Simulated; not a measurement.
## What other settings do to the phonons of SiS2 (I-42d)

Aim: a phonon run on SiS2 (I-42d) at the usual settings, then tests of other inputs against it.

Main program and level: unnamed code; DFT PBEsol+D3(BJ), scalar-relativistic, plane waves, PAW.

Report form: the programs' logs are mostly left out.

## (1) Set-up

Symmetry: I-42d, No. 122, tetragonal system. Conventional cell: a = 5.291 Å, b = 5.291 Å, c = 8.697 Å, α = 90.00°, β = 90.00°, γ = 90.00°. Nearest to Si lie 4 S at 2.13 Å. Nearest to S lie 2 Si at 2.13 Å. Farther neighbours and most contacts between anions are not listed.

Coordinates:

```cif
data_structure
_symmetry_space_group_name_H-M 'P 1'
_symmetry_Int_Tables_number 1
_cell_length_a 5.7365
_cell_length_b 5.7365
_cell_length_c 5.7365
_cell_angle_alpha 125.076
_cell_angle_beta 125.076
_cell_angle_gamma 81.412
_cell_volume 121.74
loop_
_atom_site_label
_atom_site_type_symbol
_atom_site_fract_x
_atom_site_fract_y
_atom_site_fract_z
_atom_site_occupancy
Si1 Si 0.00000 0.00000 0.00000 1
Si2 Si 0.75000 0.25000 0.50000 1
S3 S 0.37500 0.36517 0.49017 1
S4 S 0.63483 0.12500 0.00983 1
S5 S 0.87500 0.88483 0.50983 1
S6 S 0.11517 0.62500 0.99017 1
```

## (2) Zone-centre response

The cell comes from relaxations at this level that are not shown. The zone centre is the only wavevector solved here; it holds the modes that light can see, as far as symmetry allows. The response to a homogeneous field gives the Born charges and the dielectric tensor, and its change with displacement the Raman tensors.

The input, input.yaml:

```yaml
crystal:
  lattice:
    - [-2.6454483323, 2.6454483323, 4.3486795926]
    - [2.6454483323, -2.6454483323, 4.3486795926]
    - [2.6454483323, 2.6454483323, -4.3486795926]
  atoms:
    - { symbol: Si, position: [0.0, 0.0, 0.0] }
    - { symbol: Si, position: [0.75, 0.25, 0.5] }
    - { symbol: S, position: [0.375, 0.3651654536, 0.4901654536] }
    - { symbol: S, position: [0.6348345464, 0.125, 0.0098345464] }
    - { symbol: S, position: [0.875, 0.8848345464, 0.5098345464] }
    - { symbol: S, position: [0.1151654536, 0.625, 0.9901654536] }
kpoints:
  mp_grid: { grid: [8, 8, 8] }
hamiltonian:
  xc: pbesol
  dispersion: d3bj
scf:
  occupations: { method: fixed }
output:
  eigenvalues: true
phonons:
  method: dfpt
  dielectric: true
  rigid_motions: translations
  raman: true
```

The run is started by

```bash
$ dft run input.yaml --threads 4 --pin off --max-ram 7168MiB --backend cpu --events-out ev --progress --plain --runs-dir out
```

Wall time 20 min (4 threads of Arm Neoverse N1, shared host); peak memory 3 GiB.

Numbers from this step:

* gap on the k-mesh: 2.532 eV
* volume per atom: 20.29 Å³
* sum-rule residual before enforcement: 1.74e-5 eV/Å²
* miss of the charge sum rule: 0.002559 e
* estimated error of the dielectric tensor: 0.02364
* estimated error of the Born charges: 0.01516 e
* point group: -42m
* highest optical mode at the zone centre (no LO-TO term): 552.0 cm⁻¹
* lowest optical zone-centre mode: 126.2 cm⁻¹
* mean high-frequency dielectric constant: 5.917
* largest Born charge (third of the trace): 2.963 e
* mean static dielectric constant: 8.352
* top of the zone-centre spectrum with the field: 579.1 cm⁻¹

Without the LO-TO term. Patterns of degenerate modes are one choice out of their space. The modes at Γ (shares of kinetic energy by element, %):

| mode | frequency (cm⁻¹) | symmetry | Si % | S % |
| --- | --- | --- | --- | --- |
| 1 | 0.0 | acoustic | 30 | 70 |
| 2 | 0.0 | acoustic | 30 | 70 |
| 3 | 0.0 | acoustic | 30 | 70 |
| 4 | 126.2 | E | 6 | 94 |
| 5 | 126.2 | E | 6 | 94 |
| 6 | 176.4 | A2 | 0 | 100 |
| 7 | 202.1 | B2 | 26 | 74 |
| 8 | 225.5 | E | 42 | 58 |
| 9 | 225.5 | E | 42 | 58 |
| 10 | 276.1 | B1 | 37 | 63 |
| 11 | 327.4 | A1 | 0 | 100 |
| 12 | 403.5 | A2 | 0 | 100 |
| 13 | 463.0 | B2 | 44 | 56 |
| 14 | 493.0 | B1 | 63 | 37 |
| 15 | 497.4 | E | 56 | 44 |
| 16 | 497.4 | E | 56 | 44 |
| 17 | 552.0 | E | 66 | 34 |
| 18 | 552.0 | E | 66 | 34 |

Displacements in mode 5 (126.2 cm⁻¹), the largest set to 1:
```
Si1 -0.20  0.29  0.00
Si2  0.24  0.26  0.00
S3   0.04 -0.76  1.00
S4  -0.06  0.52 -0.07
S5   0.04 -0.76 -1.00
S6  -0.06  0.52  0.07
```

Displacements in mode 9 (225.5 cm⁻¹), the largest set to 1:
```
Si1  1.00 -0.02  0.00
Si2 -0.91  0.41  0.00
S3  -0.14  0.43  0.78
S4   0.10 -0.60 -0.18
S5  -0.14  0.43 -0.78
S6   0.10 -0.60  0.18
```

Before it was imposed, the acoustic sum rule was missed by 1.7e-5 eV/Å² and the charge sum rule by 0.0026 e. Small misses are needed for a sound result but don't prove that mesh and cutoff are converged. The lowest optical mode is real, 126 cm⁻¹.

## (3) Test: Raman by displacements

The change under test: Raman by displacements. Against the base run the input also has a cap on SCF iterations.

Edit input.yaml of step 2 so:

```diff
@@ -19,2 +19,3 @@
   occupations: { method: fixed }
+  max_iter: 70
 output:
@@ -22,5 +23,6 @@
 phonons:
-  method: dfpt
+  method: fd
   dielectric: true
   rigid_motions: translations
+  supercell: [1, 1, 1]
   raman: true
```

The job ended after 0.05 s (4 threads; peak memory 0.07 GiB).

The program refused the input before any cycle.

The program's message: “Error: invalid value for `phonons.raman`: set with method: fd — Raman tensors are formed of the response to a field inside a basis, which finite displacements do not solve; remove raman or use method: …”

The fault put into the input: Raman tensors asked of finite displacements.

## (4) Test: a typed displacement of 0.03 Å

The change under test: a typed displacement of 0.03 Å. A short step drowns in force noise and a long one picks up anharmonic terms. Against the base run the input also has finite displacements, to which this key belongs, in place of linear response, in the unit cell, no field response and no Raman tensors.

Edit input.yaml of step 3 so:

```diff
@@ -19,3 +19,2 @@
   occupations: { method: fixed }
-  max_iter: 70
 output:
@@ -24,5 +23,3 @@
   method: fd
-  dielectric: true
-  rigid_motions: translations
   supercell: [1, 1, 1]
-  raman: true
+  amplitude: 0.03
```

Elapsed: 3.9 min, on 4 threads; peak memory 0.87 GiB.

Numbers from this step:

```yaml
sum_rule_residual_before_enforcement: 0.01253 eV/Å²
highest_optical_mode_at_the_zone_centre_no_lo_to_term: 552.1 cm⁻¹
lowest_optical_zone_centre_mode: 125.9 cm⁻¹
```

Without the LO-TO term. Patterns of degenerate modes are one choice out of their space. Modes at Γ, with each element's share of the kinetic energy:

| mode | frequency (cm⁻¹) | symmetry | Si % | S % |
| --- | --- | --- | --- | --- |
| 1 | 0.0 | acoustic | 30 | 70 |
| 2 | 0.0 | acoustic | 30 | 70 |
| 3 | 0.0 | acoustic | 30 | 70 |
| 4 | 125.9 | E | 6 | 94 |
| 5 | 125.9 | E | 6 | 94 |
| 6 | 176.3 | A2 | 0 | 100 |
| 7 | 201.9 | B2 | 26 | 74 |
| 8 | 225.3 | E | 42 | 58 |
| 9 | 225.3 | E | 42 | 58 |
| 10 | 276.0 | B1 | 37 | 63 |
| 11 | 327.4 | A1 | 0 | 100 |
| 12 | 403.6 | A2 | 0 | 100 |
| 13 | 463.1 | B2 | 44 | 56 |
| 14 | 493.0 | B1 | 63 | 37 |
| 15 | 497.5 | E | 56 | 44 |
| 16 | 497.5 | E | 56 | 44 |
| 17 | 552.1 | E | 66 | 34 |
| 18 | 552.1 | E | 66 | 34 |

With finite displacements and a typed displacement of 0.03 Å in place of linear response, the modes at Γ move by up to 0.3 cm⁻¹.

## (5) Outcome

```
highest optical mode at the zone centre (no LO-TO term), base                           : 552 cm⁻¹
lowest optical zone-centre mode, base                                                   : 126 cm⁻¹
highest optical mode at the zone centre (no LO-TO term), a typed displacement of 0.03 Å : 552 cm⁻¹
lowest optical zone-centre mode, a typed displacement of 0.03 Å                         : 126 cm⁻¹
```

With Raman by displacements the run was refused at the start: Raman tensors asked of finite displacements. With finite displacements and a typed displacement of 0.03 Å in place of linear response, the modes at Γ move by up to 0.3 cm⁻¹. In the phonons the program treats the change of the C6 weights of the dispersion term with coordination only in part. These are harmonic frequencies at zero temperature: anharmonic shifts, linewidths and thermal expansion are left out.

[Logs are printed without paths, hosts, clocks, repeated set-up lines and the standing remarks that a program may print on its own settings, such as how far it seeks lower states.]

[Hosts, paths, dates, database ids (printed as entryN), source tags and the programs' standing remarks are cut or masked in the printed files.]
